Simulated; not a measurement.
## ScBi (Fm-3m): Grüneisen parameters

Does ScBi (Fm-3m) expand much on heating, by its phonons?

Program: an electronic-structure code. Level of theory: DFT PBEsol, scalar-relativistic, plane waves, PAW; PAW set soft_1. Results are calculated unless marked as measured.

**1. Starting point**

The structure is cubic, space group Fm-3m (No. 225). Conventional cell: a = 5.941 Å, b = 5.941 Å, c = 5.941 Å, α = 90.00°, β = 90.00°, γ = 90.00°. Nearest to Sc lie 6 Bi at 2.97 Å. Nearest to Bi lie 6 Sc at 2.97 Å. Farther neighbours are not listed.

**2. Response at finite wavevector**

The cell comes from relaxations at this level that are not shown. Stability and thermal properties need the whole zone. Linear response on a 4×4×4 q mesh gives force constants as far as a supercell of that size would.

Input file input.yaml:

```yaml
crystal:
  lattice:
    - [0.0, 2.9704017169, 2.9704017169]
    - [2.9704017169, 0.0, 2.9704017169]
    - [2.9704017169, 2.9704017169, 0.0]
  atoms:
    - { symbol: Sc, position: [0.5, 0.5, 0.5] }
    - { symbol: Bi, position: [0.0, 0.0, 0.0] }
kpoints:
  mp_grid: { grid: [12, 12, 12] }
hamiltonian:
  xc: pbesol
  pseudopotentials: { kind: paw, paw: { folder: soft_1 }, xc_functional: pbe }
scf:
  occupations: { method: methfessel_paxton, width: 0.2 }
output:
  eigenvalues: true
phonons:
  method: dfpt
  qmesh: [4, 4, 4]
  temperatures: { t_max: 1000, t_step: 50 }
  qpath:
    path:
      - [[0.0, 0.0, 0.0], [0.5, 0.0, 0.5], [0.625, 0.25, 0.625]]
      - [[0.375, 0.375, 0.75], [0.0, 0.0, 0.0], [0.5, 0.5, 0.5], [0.5, 0.25, 0.75], [0.5, 0.0, 0.5]]
    npoints: 10
```

On the command line:

```bash
> dft run input.yaml --threads 4 --pin off --max-ram 10240MiB --backend cpu --events-out ev --progress --plain --runs-dir out
```

Numbers of over 12 decimals in the logs are rounded to 6 here.

The log of the run:

```text
Engine: dft, aarch64-unknown-linux-gnu
Pseudopotentials: kind: paw
Pseudopotential: Sc, paw, valence charge 11, recommended cutoff 420 eV (normal), soft_1/Sc.paw
Pseudopotential: Bi, paw, valence charge 15, recommended cutoff 420 eV (normal), soft_1/Bi.paw
Functional definition: PBEsol
  exchange = pbesol_x
  correlation = pbesol_c
Crystal: 2 atoms, lattice volume = 52.417 Å³
Basis set: ecut = 420 eV, 965 PW (Γ), exchange–correlation on 60×60×60 points (8 copies of the dense FFT grid, shifted against one another)
Bands: 17, of which v1, the nominal top of the filled ones, is band 13 counted from 1 (12 counted from 0)
Symmetry: 48 space group operations
k-points: 72 of 1728
Non-local potential: Sc, projectors of the file, l = 0: 3, l = 1: 2, l = 2: 3, l = 3: 1
Non-local potential: Bi, projectors of the file, l = 0: 2, l = 1: 2, l = 2: 2, l = 3: 1
PAW form: soft (Blöchl's): semilocal exchange-correlation on the pseudo side does not see the compensation charge
PAW frozen core: Sc, regenerated for the run's functional, and the local potential with it (the file was generated under x = pbe(κ = 0.804, μ = 0.219515), c = pbe(β = 0.066725))
PAW frozen core: Bi, regenerated for the run's functional, and the local potential with it (the file was generated under x = pbe(κ = 0.804, μ = 0.219515), c = pbe(β = 0.066725))
PAW one-centre angular grid: Sc, 590 points (default); XC on 64 Gauss nodes
PAW one-centre angular grid: Bi, 590 points (default); XC on 64 Gauss nodes
Initial density: superposition of atomic densities (chi_scale 0.1, normalization cell, long waves kept (reshape's long-wave potential 0.00 eV rms))
Initial wavefunctions: pseudopotential atomic-orbital guess
Functional: x = pbesol(κ = 0.804, μ = 0.123457), c = pbesol(β = 0.046)
SCF iter   1: F=—  HF=-14357.534303 eV  |F-HF|=—  |Δ(HF+E_count)|=         —  Δρ=3.66e-2  dr2=1.02e0  ethr=3.10e-3  ⟨swp⟩=5.1  Hψ=5178  notcnv=0
preconditioner: auto → Kerker (q_TF=auto, 2.427 Å⁻¹)  [metal: Δε(μ)=0.078 eV  Ē_g=14.826 eV  σ=0.200 eV  W_gap=0.31  n_scr=14 (ndim 8)  ℏωp=21.8 eV  f_vac=0.000  D(μ)=0.54/eV (n_scr^D=0)]
SCF iter   2: F=—  HF=-14357.304785 eV  |F-HF|=—  |Δ(HF+E_count)|=   2.30e-1  S|Δr|=    0.00e0  Δρ=1.52e-2  dr2=9.68e-2  ethr=3.10e-3  ⟨swp⟩=2.6  Hψ=2514  notcnv=0
SCF iter   3: F=—  HF=-14357.303664 eV  |F-HF|=—  |Δ(HF+E_count)|=   1.12e-3  S|Δr|=    0.00e0  Δρ=7.04e-3  dr2=1.68e-2  ethr=3.72e-4  ⟨swp⟩=3.0  Hψ=2150  notcnv=0
SCF iter   4: F=—  HF=-14357.306707 eV  |F-HF|=—  |Δ(HF+E_count)|=   3.04e-3  S|Δr|=    0.00e0  Δρ=1.29e-3  dr2=7.85e-4  ethr=6.48e-5  ⟨swp⟩=3.0  Hψ=2072  notcnv=0
SCF iter   5: F=—  HF=-14357.306874 eV  |F-HF|=—  |Δ(HF+E_count)|=   1.67e-4  S|Δr|=    0.00e0  Δρ=3.11e-4  dr2=7.24e-5  ethr=3.02e-6  ⟨swp⟩=2.0  Hψ=1354  notcnv=0
SCF iter   6: F=—  HF=-14357.306870 eV  |F-HF|=—  |Δ(HF+E_count)|=   4.38e-6  S|Δr|=    0.00e0  Δρ=7.85e-5  dr2=4.97e-6  ethr=2.78e-7  ⟨swp⟩=2.1  Hψ=1580  notcnv=0
SCF iter   7: F=—  HF=-14357.306861 eV  |F-HF|=—  |Δ(HF+E_count)|=   8.69e-6  S|Δr|=    0.00e0  Δρ=2.41e-5  dr2=2.77e-7  ethr=1.91e-8  ⟨swp⟩=2.0  Hψ=1439  notcnv=0
SCF iter   8: F=—  HF=-14357.306867 eV  |F-HF|=—  |Δ(HF+E_count)|=   5.08e-6  S|Δr|=    0.00e0  Δρ=3.30e-6  dr2=9.11e-9  ethr=1.07e-9  ⟨swp⟩=2.0  Hψ=2092  notcnv=0
SCF iter   9: F=—  HF=-14357.306867 eV  |F-HF|=—  |Δ(HF+E_count)|=  3.64e-11  S|Δr|=    0.00e0  Δρ=6.47e-7  dr2=3.61e-10  ethr=3.50e-11  ⟨swp⟩=2.1  Hψ=1534  notcnv=0
SCF iter  10: F=-14357.306867 eV  HF=-14357.306867 eV  |F-HF|=1.82e-12  |Δ(HF+E_count)|=  2.55e-11  S|Δr|=    0.00e0  Δρ=4.43e-8  dr2=6.45e-13  ethr=1.00e-12  ⟨swp⟩=4.2  Hψ=5675  notcnv=0
the search or the solves at the SCF's close seem to have found levels that the self-consistency loop had missed (the run counts 1). By its estimate they hold under 1e-12 electrons; where the run keeps them, the occupations were computed again with them
SCF 1 converged in 10 iterations: F = -14357.306867 eV  dr2 = 6.45e-13
  greatest PAW one-centre occupation: 0.998 electrons in one spin orbital (limit 2), on the Sc atom at site 0 (counted from 0), in its partial waves of l = 0
Initial density: read from a saved state, or passed on in memory by an earlier SCF of this step, an earlier step, the calling program or the single point that the run made first
iter 1 solved again at ethr=9.81e-8 eV; its pass at ethr=3.10e-3 eV (dr2=2.55e-5 eV) is discarded
SCF iter   1: F=—  HF=-14357.306866 eV  |F-HF|=—  |Δ(HF+E_count)|=         —  Δρ=8.92e-7  dr2=2.51e-10  ethr=9.81e-8  ⟨swp⟩=3.0  Hψ=8749  notcnv=0
eigensolver tolerance schedule: the retry pair's looser diagonalisation over-reported the residual by 101811.31 of it (diagonalisation noise at an unbounded share of the residual, at the tolerance the schedule requests for it); recorded, not acted on — ethr = c·dr2/N_el stays at c = 1.0e-1
preconditioner: auto → Kerker (q_TF=auto, 2.427 Å⁻¹)  [metal: Δε(μ)=0.073 eV  Ē_g=6.142 eV  σ=0.200 eV  W_gap=0.30  n_scr=14 (ndim 8)  ℏωp=14.5 eV  f_vac=0.000  D(μ)=0.40/eV (n_scr^D=0)]
SCF iter   2: F=—  HF=-14357.306867 eV  |F-HF|=—  |Δ(HF+E_count)|=   3.04e-7  S|Δr|=    0.00e0  Δρ=5.65e-7  dr2=1.36e-10  ethr=1.00e-12  ⟨swp⟩=3.0  Hψ=3021  notcnv=0
SCF iter   3: F=—  HF=-14357.306867 eV  |F-HF|=—  |Δ(HF+E_count)|=  4.37e-11  S|Δr|=    0.00e0  Δρ=3.27e-7  dr2=3.90e-11  ethr=1.00e-12  ⟨swp⟩=1.1  Hψ=1231  notcnv=0
SCF iter   4: F=—  HF=-14357.306867 eV  |F-HF|=—  |Δ(HF+E_count)|=  1.09e-11  S|Δr|=    0.00e0  Δρ=2.02e-7  dr2=1.37e-11  ethr=1.00e-12  ⟨swp⟩=1.0  Hψ=1224  notcnv=0
SCF iter   5: F=-14357.306867 eV  HF=-14357.306867 eV  |F-HF|=1.82e-12  |Δ(HF+E_count)|=  7.28e-12  S|Δr|=    0.00e0  Δρ=1.09e-7  dr2=3.76e-12  ethr=1.00e-12  ⟨swp⟩=2.0  Hψ=2373  notcnv=0
SCF 2 converged in 5 iterations: F = -14357.306867 eV  dr2 = 3.76e-12
phonons: the bands overlap, so this run is a metal and interpolates without the dipole-dipole term. If the crystal is really an insulator or semiconductor, its LO-TO splitting is missing
NSCF: frozen V_eff on 72 k-points
NSCF: frozen V_eff on 163 k-points
DFPT response loops at q = (0, 0, 0) (fractional): preconditioner auto → Kerker (q_TF=auto, 2.427 Å⁻¹) (partly filled bands, converged f_vac=0.000); β = 1.00, the filter's whole step (`scf.mixing.beta` (0.50) is not read by the response loops under this deck's `scf.mixing.preconditioner`; to damp them name `kerker` or `kerker_dos`, under which they read `scf.mixing.beta`, and type it under 1.00, their step now; both keys bind the ground state too); Broyden in place of MSR1
NSCF: frozen V_eff on 1872 k-points
DFPT response loops at q = (0, 0, 0.25) (fractional): mixed as the last ones told, above
NSCF: frozen V_eff on 952 k-points
DFPT response loops at q = (0, 0, -0.5) (fractional): mixed as the last ones told, above
NSCF: frozen V_eff on 1020 k-points
DFPT response loops at q = (0, 0.25, 0.25) (fractional): mixed as the last ones told, above
NSCF: frozen V_eff on 3456 k-points
DFPT response loops at q = (0, 0.25, -0.5) (fractional): mixed as the last ones told, above
NSCF: frozen V_eff on 1872 k-points
DFPT response loops at q = (0, 0.25, -0.25) (fractional): mixed as the last ones told, above
NSCF: frozen V_eff on 560 k-points
DFPT response loops at q = (0, -0.5, -0.5) (fractional): mixed as the last ones told, above
NSCF: frozen V_eff on 1020 k-points
DFPT response loops at q = (0.25, -0.5, -0.25) (fractional): mixed as the last ones told, above
SCF converged after 10 iterations
Stability not checked: this state was not tested for a lower state beside it, because cold or Methfessel-Paxton smearing, or corrected tetrahedra, fill the levels in a way that the test cannot read (fill_not_monotonic; see scf.lower_state_search)
Free energy (F): -14357.306867 eV
Harris-Foulkes:  -14357.306867 eV  (|F-HF|=1.82e-12)
Internal energy: -14357.307042 eV  (E = F + TS)
E sigma→0 (E₀):  -14357.306910 eV
Entropy (-TS):   0.000175 eV (0.088 meV/atom)
Fermi energy:    11.167345 eV
Step filling:    the computed levels leave a gap of 0.0733 eV = 0.4 smearing widths at the electron count; against every level under it full and every level over it empty, smearing changes F+E_penalty+E_count by +0.090 meV and its σ→0 estimate by +0.046 meV
--- Per-component energies (eV) ---
  E_band       = -236.376788
  E_kinetic    = 466.108634
  E_local      = -2060.962057  (includes V_loc(G=0)·N_el)
  E_nonlocal   = 553.443074
  E_hartree    = 757.132134
  E_xc         = -235.304130
  E_vxc        = -236.117498  (∫ρ·V_xc dr)
  E_paw        = -11479.564324  (= ΣΔE_a)
  E_vpaw       = -473.113475  (= ΣTr[D̂ρ^β])
  E_aug_tail   = 0.000265  (compensation charges beyond the density's cutoff)
  E_ewald      = -2358.379459
  E_core_change = 0.218820  (= ΣΔE_core)
  E_smearing   = 0.000175  (= −TS)
  E_closure    = -0.000000  (closes the sum)
  Σ components = -14357.306867   (vs F -14357.306867, Δ=0.00e0)
--- Band table (eV; the first three rows and the last of 72) ---
  k-point 0: bands = [... 9 lower, -0.6537, 11.8849, 11.8849, 11.8849, 12.3253, 12.3253, 12.5109, 12.5109]
  k-point 1: bands = [... 9 lower, -0.5845, 11.1831, 11.5308, 11.5308, 12.0319, 12.0319, 12.4430, 13.2685]
  k-point 2: bands = [... 9 lower, -0.3846, 9.8691, 10.8539, 10.8539, 12.1463, 12.1463, 12.4428, 14.1426]
  k-point 71: bands = [... 9 lower, 0.8573, 8.2239, 8.2239, 8.8108, 12.7798, 12.7798, 13.1214, 13.2128]
--- Phonons (Γ-DFPT): 2 representative perturbations + reference (Σ response iterations 6) ---
  ASR residual: 2.785e-5 → 0.000e0 eV/Å²; symmetrization residual: 5.584e-7 eV/Å²
  ASR residual per site (eV/Å²): 8.11e-6 2.78e-5
  Γ frequencies (cm⁻¹): 0.00 0.00 0.00 194.86 194.86 194.86
--- Phonons (arbitrary-q DFPT): 8 irreducible q on the 4×4×4 mesh ---
  q = [0.0000, 0.0000, 0.0000] (star 1, of the zone-centre solve; hermiticity 2.16e-7, symmetrization 2.36e-12): -0.00 0.00 0.00 194.86 194.86 194.86
  q = [0.0000, 0.0000, 0.2500] (star 8, 2 solved perturbations on 936 of 1728 k-point pairs; hermiticity 4.84e-7, symmetrization 3.98e-13): 56.99 56.99 74.83 178.23 178.23 207.83
  q = [0.0000, 0.0000, -0.5000] (star 4, 2 solved perturbations on 476 of 1728 k-point pairs; hermiticity 8.70e-14, symmetrization 2.09e-12): 89.90 89.90 105.53 158.89 158.89 223.92
  q = [0.0000, 0.2500, 0.2500] (star 6, 4 solved perturbations in 1608 linear systems a pass and spin channel, the states on 510 of 1728 k-point pairs; hermiticity 2.89e-6, symmetrization 1.74e-13): 36.44 36.44 95.09 175.59 195.41 195.41
  q = [0.0000, 0.2500, -0.5000] (star 24, 4 solved perturbations in 5328 linear systems a pass and spin channel, the states on 1728 of 1728 k-point pairs; hermiticity 3.11e-6, symmetrization 6.37e-13): 70.41 76.79 77.78 176.61 181.71 207.56
  q = [0.0000, 0.2500, -0.2500] (star 12, 4 solved perturbations in 2892 linear systems a pass and spin channel, the states on 936 of 1728 k-point pairs; hermiticity 1.04e-7, symmetrization 1.05e-12): 45.23 90.16 101.24 159.51 196.47 202.80
  q = [0.0000, -0.5000, -0.5000] (star 3, 4 solved perturbations in 886 linear systems a pass and spin channel, the states on 280 of 1728 k-point pairs; hermiticity 1.11e-6, symmetrization 1.14e-12): 45.12 49.85 49.85 187.27 187.27 193.97
  q = [0.2500, -0.5000, -0.2500] (star 6, 4 solved perturbations in 1544 linear systems a pass and spin channel, the states on 510 of 1728 k-point pairs; hermiticity 9.43e-7, symmetrization 3.52e-13): 50.41 50.41 97.91 187.55 194.76 194.76
  sum rule: each row above includes the acoustic sum rule's correction from the zone centre's row sums; it moved no ω² by more than (0.22 cm⁻¹)²
  mesh force constants: q→R imaginary residual 5.36e-18; ASR residual 2.785e-5 → 0.000e0 eV/Å²; symmetrization residual 5.329e-15 eV/Å²
  interpolated dispersion: 62 rows × 6 modes
  density of states and harmonic sums: on the 20×20×20 q-mesh, interpolated from the force constants of a 4×4×4 supercell (no non-analytic term)
  largest difference from the sums on the solved wave vectors: F 1.38e-2 eV, S 1.78e-5 and C_V 4.01e-6 eV/K
  zero-point energy: 0.048143 eV/cell   skipped modes (ω ≤ 0): 3   left out of the sums: 6.25e-5 of the cell's modes: C_V's classical limit lies that fraction below 3 k_B per atom; for a crystal, a wire or a layer, F and S can be off by more, and a phonons.interpolated_qmesh denser along its periods is the remedy for the sampling
```

Elapsed: 6.3 min, on 4 threads of Arm Neoverse V1, shared host; peak memory 3.6 GiB.

Reading the cycles: dr2 is the Hartree energy of the density residual (eV), the measure of convergence; HF is the Harris–Foulkes estimate of the energy, which meets the free energy F at convergence.

This step gave:

```yaml
volume_per_atom: 26.21 Å³
gap_on_the_k_mesh: 0 eV
sum_rule_residual_before_enforcement: 2.78e-5 eV/Å²
lowest_frequency_on_the_path: 0 cm⁻¹
point_group: m-3m
highest_frequency_on_the_path_or_at_a_solved_wavevector: 223.9 cm⁻¹
mean_frequency: 129.4 cm⁻¹
debye_temperature_second_moment: 266 K
logarithmic_mean_frequency: 112.6 cm⁻¹
highest_optical_mode_at_the_zone_centre_no_lo_to_term: 194.9 cm⁻¹
lowest_optical_zone_centre_mode: 194.9 cm⁻¹
lowest_mode_on_the_q_mesh_acoustic_modes_at_gamma_apart: 36.44 cm⁻¹
zero_point_energy_per_atom: 24.07 meV
heat_capacity_at_300_k: 24.00 J/(mol atoms K)
vibrational_entropy_at_300_k: 40.80 J/(mol atoms K)
edges_of_the_widest_gap_between_branches_on_path_and_mesh: 105.5, 158.9 cm⁻¹
```

Frequencies (cm⁻¹) solved at each irreducible wavevector; negative means imaginary. Frequencies by wavevector, by row:

```csv
q in reciprocal lattice units,star,mode 1,mode 2,mode 3,mode 4,mode 5,mode 6
0 0 0,1,0,0,0,194.9,194.9,194.9
0 0 0.25,8,57,57,74.8,178.2,178.2,207.8
0 0 -0.5,4,89.9,89.9,105.5,158.9,158.9,223.9
0 0.25 0.25,6,36.4,36.4,95.1,175.6,195.4,195.4
0 0.25 -0.5,24,70.4,76.8,77.8,176.6,181.7,207.6
0 0.25 -0.25,12,45.2,90.2,101.2,159.5,196.5,202.8
0 -0.5 -0.5,3,45.1,49.9,49.9,187.3,187.3,194
0.25 -0.5 -0.25,6,50.4,50.4,97.9,187.6,194.8,194.8
```

Symmetry leaves 8 wavevectors to solve. The lowest mode among them, the acoustic zeros apart, lies at q = (0, 0.25, 0.25) and is real, 36.4 cm⁻¹.

**3. Relaxing at another volume, volume ratio 0.97**

The volume is scaled by 0.97 and held; symmetry leaves nothing to relax, so this is a single point. The modes can then be followed against volume.

input.yaml, the sections that differ from step 2:

```yaml
crystal:
  lattice:
    - [0.0, 2.9403956076, 2.9403956076]
    - [2.9403956076, 0.0, 2.9403956076]
    - [2.9403956076, 2.9403956076, 0.0]
  atoms:
    - { symbol: Sc, position: [0.5, 0.5, 0.5] }
    - { symbol: Bi, position: [0.0, 0.0, 0.0] }
output:
  forces: true
  stress: true
  eigenvalues: true
# kpoints, hamiltonian, scf: as in step 2
# phonons: removed
```

The log of the run:

```text
[...]
Crystal: 2 atoms, lattice volume = 50.845 Å³
Basis set: ecut = 420 eV, 965 PW (Γ), exchange–correlation on 60×60×60 points (8 copies of the dense FFT grid, shifted against one another)
Bands: 17, of which v1, the nominal top of the filled ones, is band 13 counted from 1 (12 counted from 0)
Symmetry: 48 space group operations
[...]
k-points: 72 of 1728
[...]
--- Band table (eV; the first three rows and the last of 72) ---
  k-point 0: bands = [... 9 lower, -0.3507, 12.3377, 12.3377, 12.3377, 12.8181, 12.8181, 13.0356, 13.0356]
  k-point 1: bands = [... 9 lower, -0.2778, 11.6448, 11.9956, 11.9956, 12.5000, 12.5000, 12.9601, 13.8102]
  k-point 2: bands = [... 9 lower, -0.0671, 10.3112, 11.2988, 11.2988, 12.6144, 12.6144, 12.9511, 14.7164]
  k-point 71: bands = [... 9 lower, 1.2463, 8.5922, 8.5922, 9.2099, 13.2749, 13.2749, 13.6614, 13.7325]
[key lines of the parts left out:]
SCF converged after 8 iterations
Free energy (F): -14357.296956 eV
Fermi energy:    11.603595 eV
P = ⅓ Tr σ = 2.0830 GPa (20.830 kbar)
```

Elapsed: 1.2 s, on 4 threads; peak memory 0.38 GiB.

This step gave:

* pressure: 2.083 GPa
* volume per atom: 25.42 Å³

The run ends at a pressure of 2.08 GPa.

**4. Phonons at the other volume, volume ratio 0.97**

The phonons are repeated at this volume on the same k and q meshes.

input.yaml, as its differences from that of step 3:

```diff
@@ -16,4 +16,11 @@
 output:
-  forces: true
-  stress: true
   eigenvalues: true
+phonons:
+  method: dfpt
+  qmesh: [4, 4, 4]
+  temperatures: { t_max: 1000, t_step: 50 }
+  qpath:
+    path:
+      - [[0.0, 0.0, 0.0], [0.5, 0.0, 0.5], [0.625, 0.25, 0.625]]
+      - [[0.375, 0.375, 0.75], [0.0, 0.0, 0.0], [0.5, 0.5, 0.5], [0.5, 0.25, 0.75], [0.5, 0.0, 0.5]]
+    npoints: 10
```

The log of the run:

```text
[...]
Crystal: 2 atoms, lattice volume = 50.845 Å³
Basis set: ecut = 420 eV, 965 PW (Γ), exchange–correlation on 60×60×60 points (8 copies of the dense FFT grid, shifted against one another)
Bands: 17, of which v1, the nominal top of the filled ones, is band 13 counted from 1 (12 counted from 0)
Symmetry: 48 space group operations
k-points: 72 of 1728
[...]
SCF iter   1: F=—  HF=-14357.540622 eV  |F-HF|=—  |Δ(HF+E_count)|=         —  Δρ=3.79e-2  dr2=1.07e0  ethr=3.10e-3  ⟨swp⟩=5.1  Hψ=5185  notcnv=0
[...]
SCF iter  10: F=-14357.296956 eV  HF=-14357.296956 eV  |F-HF|=9.09e-12  |Δ(HF+E_count)|=  3.27e-11  S|Δr|=    0.00e0  Δρ=4.11e-8  dr2=5.48e-13  ethr=1.00e-12  ⟨swp⟩=4.2  Hψ=5618  notcnv=0
SCF 1 converged in 10 iterations: F = -14357.296956 eV  dr2 = 5.48e-13
[...]
SCF iter   6: F=-14357.296956 eV  HF=-14357.296956 eV  |F-HF|=9.09e-12  |Δ(HF+E_count)|=  1.46e-11  S|Δr|=    0.00e0  Δρ=1.41e-7  dr2=6.45e-12  ethr=1.00e-12  ⟨swp⟩=1.8  Hψ=2973  notcnv=0
SCF 2 converged in 6 iterations: F = -14357.296956 eV  dr2 = 6.45e-12
[...]
NSCF: frozen V_eff on 72 k-points
[...]
SCF converged after 10 iterations
[...]
Free energy (F): -14357.296956 eV
[...]
Internal energy: -14357.296864 eV  (E = F + TS)
E sigma→0 (E₀):  -14357.296933 eV
Entropy (-TS):   -0.000092 eV (-0.046 meV/atom)
Fermi energy:    11.603602 eV
[...]
--- Band table (eV; the first three rows and the last of 72) ---
  k-point 0: bands = [... 9 lower, -0.3508, 12.3377, 12.3377, 12.3377, 12.8181, 12.8181, 13.0355, 13.0355]
  k-point 1: bands = [... 9 lower, -0.2778, 11.6448, 11.9956, 11.9956, 12.5000, 12.5000, 12.9601, 13.8102]
  k-point 2: bands = [... 9 lower, -0.0671, 10.3112, 11.2988, 11.2988, 12.6144, 12.6144, 12.9511, 14.7164]
  k-point 71: bands = [... 9 lower, 1.2463, 8.5922, 8.5922, 9.2099, 13.2749, 13.2749, 13.6614, 13.7326]
[...]
ASR residual: 1.496e-5 → 0.000e0 eV/Å²; symmetrization residual: 9.719e-7 eV/Å²
  ASR residual per site (eV/Å²): 8.87e-6 1.50e-5
  Γ frequencies (cm⁻¹): 0.00 0.00 0.00 206.56 206.56 206.56
--- Phonons (arbitrary-q DFPT): 8 irreducible q on the 4×4×4 mesh ---
[...]
interpolated dispersion: 62 rows × 6 modes
[...]
```

Run time: 6.2 min. Hardware: 4 threads; peak memory 3.5 GiB; 24 min of CPU time.

Numbers from this step:

- sum-rule residual before enforcement: 1.50e-5 eV/Å²
- highest frequency on the path or at a solved wavevector: 233.2 cm⁻¹
- mean frequency: 136.4 cm⁻¹
- Debye temperature (second moment): 281 K
- logarithmic mean frequency: 117.8 cm⁻¹
- highest optical mode at the zone centre (no LO-TO term): 206.6 cm⁻¹
- lowest optical zone-centre mode: 206.6 cm⁻¹
- lowest mode on the q mesh (acoustic modes at Γ apart): 36.54 cm⁻¹
- zero-point energy per atom: 25.38 meV
- heat capacity at 300 K: 23.89 J/(mol atoms K)
- vibrational entropy at 300 K: 39.71 J/(mol atoms K)
- edges of the widest gap between branches, on path and mesh: 110, 170.4 cm⁻¹

Frequencies (cm⁻¹) solved at each irreducible wavevector; negative means imaginary. Frequencies by wavevector, by row:

```csv
q in reciprocal lattice units,star,mode 1,mode 2,mode 3,mode 4,mode 5,mode 6
0 0 0,1,0,0,0,206.6,206.6,206.6
0 0 0.25,8,60.3,60.3,77.9,189.7,189.7,216.5
0 0 -0.5,4,94.5,94.5,110,170.4,170.4,233.2
0 0.25 0.25,6,36.5,36.5,99.6,186.1,207.1,207.1
0 0.25 -0.5,24,73.3,79.2,80.4,188.6,194.2,218.6
0 0.25 -0.25,12,44.9,94.9,105.7,171.2,208.6,212.8
0 -0.5 -0.5,3,43.2,50.5,50.5,199.5,199.5,207.3
0.25 -0.5 -0.25,6,50.1,50.1,102.4,198.6,207.5,207.5
```

The highest optical mode at the zone centre (no LO-TO term) is 206.6 cm⁻¹, +11.7 cm⁻¹ against the base run.

(Part 1 of 2 ends here.)

[Logs are printed without paths, hosts, clocks, repeated set-up lines and the standing remarks that a program may print on its own settings, such as how far it seeks lower states.]

[Hosts, paths, dates, database ids (printed as entryN), source tags and the programs' standing remarks are cut or masked in the printed files.]
